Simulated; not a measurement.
# The false plateau in GW convergence: GaSb (F-43m)

Aim: vary empty bands and screening cutoff apart and together in G0W0 on GaSb (F-43m).

Program: an electronic-structure code. Level of theory: G0W0 on r2SCAN, plane waves, PAW; PAW set soft_1. Results are calculated unless marked as measured.

Most raw output is cut from this account.

The database entry behind the starting cell differs from later determinations by our own check (about 0.4 % long), so it need not match the best structure at ambient conditions.

## (1) The starting structure

It takes space group F-43m (No. 216, cubic). Conventional cell: a = 6.118 Å, b = 6.118 Å, c = 6.118 Å, α = 90.00°, β = 90.00°, γ = 90.00°. Nearest to Ga lie 4 Sb at 2.65 Å. Sb has 4 Ga at 2.65 Å nearest. Farther neighbours are not listed.

The cell and positions come from the Crystallography Open Database and are kept as given unless a step says otherwise. Spin-orbit coupling is left out unless a step names it.

## (2) 45 empty bands, screening to 50 eV

G0W0 replaces the xc potential by the self-energy, built once from these orbitals. Only a window of levels is corrected, while the sums run over the empty bands that the input names. This step takes PAW set soft_1 files.

input.yaml reads:

```yaml
crystal:
  lattice:
    - [0.0, 3.059, 3.059]
    - [3.059, 0.0, 3.059]
    - [3.059, 3.059, 0.0]
  atoms:
    - { symbol: Ga, position: [0.0, 0.0, 0.0] }
    - { symbol: Sb, position: [0.25, 0.25, 0.25] }
kpoints:
  mp_grid: { grid: [4, 4, 4] }
hamiltonian:
  xc: r2scan
  pseudopotentials: { kind: paw, paw: { folder: soft_1 } }
scf:
  occupations: { method: fixed }
gw:
  n_empty_bands: 45
  ecut_chi: 50
  qp_bands: [v2, c2]
  qp_kpoints: band_edges
  screening: { model: contour_deformation }
```

Command:

```console
> dft run input.yaml --threads 3 --pin off --max-ram 92160MiB --backend cuda --events-out ev --progress --plain --runs-dir out --devices 1 --max-vram 13GiB
```

Elapsed: 12 s, on 1 × NVIDIA H100 80GB HBM3 (shared by 6 runs) with 3 threads of AMD EPYC 7R13 (Zen 3), shared host; peak memory 1.1 GiB.

Numbers from this step:

```
bands summed                                 : 59
RPA ε∞ on this mesh (eigenvalues)            : 153.8, 153.8, 153.8
plane waves in the screening matrix          : 59
q-points in the mesh                         : 64
G0W0 gap on the mesh                         : 0.9717 eV
k of the valence top                         : 0, 0, 0
k of the conduction bottom                   : 0, 0, -0.5
starting gap on the mesh                     : 0.4703 eV
Z at the valence top                         : 0.7706
Z at the conduction bottom                   : 0.7745
least direct G0W0 gap on the computed points : 1.044 eV
```

The gap on the mesh goes from 0.47 eV to 0.97 eV, a correction of +0.50 eV, though a band edge has moved to another state.

## (3) 238 empty bands, screening to 50 eV

input.yaml, as its differences from that of step 2:

```diff
@@ -16,3 +16,3 @@
 gw:
-  n_empty_bands: 45
+  n_empty_bands: 238
   ecut_chi: 50
```

It took 17 s on 1 × NVIDIA H100 80GB HBM3 (shared by 6 runs) with 3 threads; peak memory 1.2 GiB.

Numbers from this step:

```yaml
bands_summed: 252
rpa_eps_infinity_on_this_mesh_eigenvalues: 154.8, 154.8, 154.8
plane_waves_in_the_screening_matrix: 59
g0w0_gap_on_the_mesh: 0.9592 eV
k_of_the_valence_top: 0, 0, 0
k_of_the_conduction_bottom: 0, 0, -0.5
starting_gap_on_the_mesh: 0.4703 eV
least_direct_g0w0_gap_on_the_computed_points: 0.9907 eV
```

Against the run with 4×4×4 mesh, 45 empty bands, screening to 50 eV, PAW set soft_1 files, the gap moves by −0.013 eV.

## (4) 129 empty bands, screening to 100 eV

Another rung: the empty bands reach about as high as the screening cutoff, so the two stay in balance.

input.yaml, as its differences from that of step 3:

```diff
@@ -16,4 +16,4 @@
 gw:
-  n_empty_bands: 238
-  ecut_chi: 50
+  n_empty_bands: 129
+  ecut_chi: 100
   qp_bands: [v2, c2]
```

Wall time 15 s (1 × NVIDIA H100 80GB HBM3 (shared by 6 runs) with 3 threads); peak memory 1.2 GiB; 6.6 s of CPU time.

The G0W0 gap on the mesh is 0.939 eV.

## (5) 675 empty bands, screening to 100 eV

input.yaml, as its differences from that of step 4:

```diff
@@ -16,3 +16,3 @@
 gw:
-  n_empty_bands: 129
+  n_empty_bands: 675
   ecut_chi: 100
```

The job ended after 27 s (1 × NVIDIA H100 80GB HBM3 (shared by 6 runs) with 3 threads; peak memory 1.5 GiB).

The G0W0 gap on the mesh is 0.819 eV.

## (6) 45 empty bands, screening to 150 eV

input.yaml, as its differences from that of step 5:

```diff
@@ -16,4 +16,4 @@
 gw:
-  n_empty_bands: 675
-  ecut_chi: 100
+  n_empty_bands: 45
+  ecut_chi: 150
   qp_bands: [v2, c2]
```

It took 14 s on 1 × NVIDIA H100 80GB HBM3 (shared by 6 runs) with 3 threads; peak memory 1.2 GiB; 6.2 s of CPU time.

The G0W0 gap on the mesh is 0.999 eV.

## (7) 238 empty bands, screening to 150 eV

input.yaml, as its differences from that of step 6:

```diff
@@ -16,3 +16,3 @@
 gw:
-  n_empty_bands: 45
+  n_empty_bands: 238
   ecut_chi: 150
```

Elapsed: 20 s, on 1 × NVIDIA H100 80GB HBM3 (shared by 6 runs) with 3 threads; peak memory 1.3 GiB; 9.9 s of CPU time.

The G0W0 gap on the mesh is 0.869 eV.

## (8) 424 empty bands, screening to 220 eV

input.yaml, as its differences from that of step 7:

```diff
@@ -16,4 +16,4 @@
 gw:
-  n_empty_bands: 238
-  ecut_chi: 150
+  n_empty_bands: 424
+  ecut_chi: 220
   qp_bands: [v2, c2]
```

The job ended after 19 s (1 × NVIDIA H100 80GB HBM3 (shared by 6 runs) with 3 threads; peak memory 1.5 GiB; 21 s of CPU time).

The G0W0 gap on the mesh is 0.752 eV.

## (9) 129 empty bands, screening to 300 eV

input.yaml, as its differences from that of step 8:

```diff
@@ -16,4 +16,4 @@
 gw:
-  n_empty_bands: 424
-  ecut_chi: 220
+  n_empty_bands: 129
+  ecut_chi: 300
   qp_bands: [v2, c2]
```

Elapsed: 16 s, on 1 × NVIDIA H100 80GB HBM3 (shared by 6 runs) with 3 threads; peak memory 1.8 GiB; 11 s of CPU time.

The G0W0 gap on the mesh is 0.920 eV.

## (10) 675 empty bands, screening to 300 eV

input.yaml, as its differences from that of step 9:

```diff
@@ -16,3 +16,3 @@
 gw:
-  n_empty_bands: 129
+  n_empty_bands: 675
   ecut_chi: 300
```

The job ended after 27 s (1 × NVIDIA H100 80GB HBM3 (shared by 6 runs) with 3 threads; peak memory 2 GiB; 34 s of CPU time).

The G0W0 gap on the mesh is 0.669 eV.

## (11) The grid

Start r2SCAN, 4×4×4 mesh. Times are wall times on 1 × NVIDIA H100 80GB HBM3 (shared by 6 runs) with 3 threads of AMD EPYC 7R13 (Zen 3), shared host, good to a factor of about two.

```csv
cutoff (eV),plane waves at q = 0,bands summed,gap (eV),Σc valence (eV),Σc conduction (eV),time
50,59,59,0.972,1.39,-3.37,12 s
50,59,252,0.959,1.16,-3.62,17 s
100,137,143,0.939,1.02,-3.98,15 s
100,137,689,0.819,0.91,-4.21,27 s
150,259,59,0.999,1.34,-3.40,14 s
150,259,252,0.869,0.90,-4.17,20 s
220,411,438,0.752,0.84,-4.35,19 s
300,645,143,0.920,1.01,-4.01,16 s
300,645,689,0.669,0.81,-4.45,27 s
```

## (12) Summary of results

```yaml
59_bands_50_ev: 0.972 eV
252_bands_50_ev: 0.959 eV
143_bands_100_ev: 0.939 eV
689_bands_100_ev: 0.819 eV
59_bands_150_ev: 0.999 eV
252_bands_150_ev: 0.869 eV
438_bands_220_ev: 0.752 eV
143_bands_300_ev: 0.920 eV
689_bands_300_ev: 0.669 eV
estimated_limit_along_the_diagonal: 0.52 eV
mesh_and_start: 4×4×4, r2SCAN
```

At 50 eV, going from 59 to 252 bands moves the gap by −0.01 eV. At 100 eV, going from 143 to 689 bands moves the gap by −0.12 eV. At 150 eV, going from 59 to 252 bands moves the gap by −0.13 eV. At 300 eV, going from 143 to 689 bands moves the gap by −0.25 eV. At 59 bands, raising the cutoff from 50 to 150 eV moves it by +0.03 eV. At 252 bands, raising the cutoff from 50 to 150 eV moves it by −0.09 eV. At 143 bands, raising the cutoff from 100 to 300 eV moves it by −0.02 eV. At 689 bands, raising the cutoff from 100 to 300 eV moves it by −0.15 eV. Along the diagonal, where both rise together, the two highest rungs point to 0.52 eV. Gaps are over the mesh's points; an edge off the mesh would be missed. A low cutoff hides what high bands add, so a band series at one cutoff can look settled before the gap is. The 4×4×4 mesh is coarse for this cell (its supercell is 17 Å along the shortest edge). The RPA ε∞ on it, from the r2SCAN start, is 154.38; such meshes misread the long-range screening, most where the gap is narrow. On this mesh the RPA ε∞ passes 90, more than nearly any semiconductor shows; a coarse mesh does this where one point with a narrow direct gap carries much weight. The screening is then too strong, and the G0W0 gap should not be taken as the material's. The many-body steps are scalar-relativistic: spin-orbit coupling is not in them.

[Paths, hosts, dates, memory and timing lines, banners, echoed tables and standing remarks are left out of the program output.]

[Logs are printed without paths, hosts, clocks, repeated set-up lines and the standing remarks that a program may print on its own settings, such as how far it seeks lower states.]

[Runs of the session that timed out or met a known fault of the program may be left out.]

[Cells called generated may have been cut or substituted from an entry of the Crystallography Open Database or the Materials Project.]

[Hosts, paths, dates, database ids (printed as entryN), source tags and the programs' standing remarks are cut or masked in the printed files.]
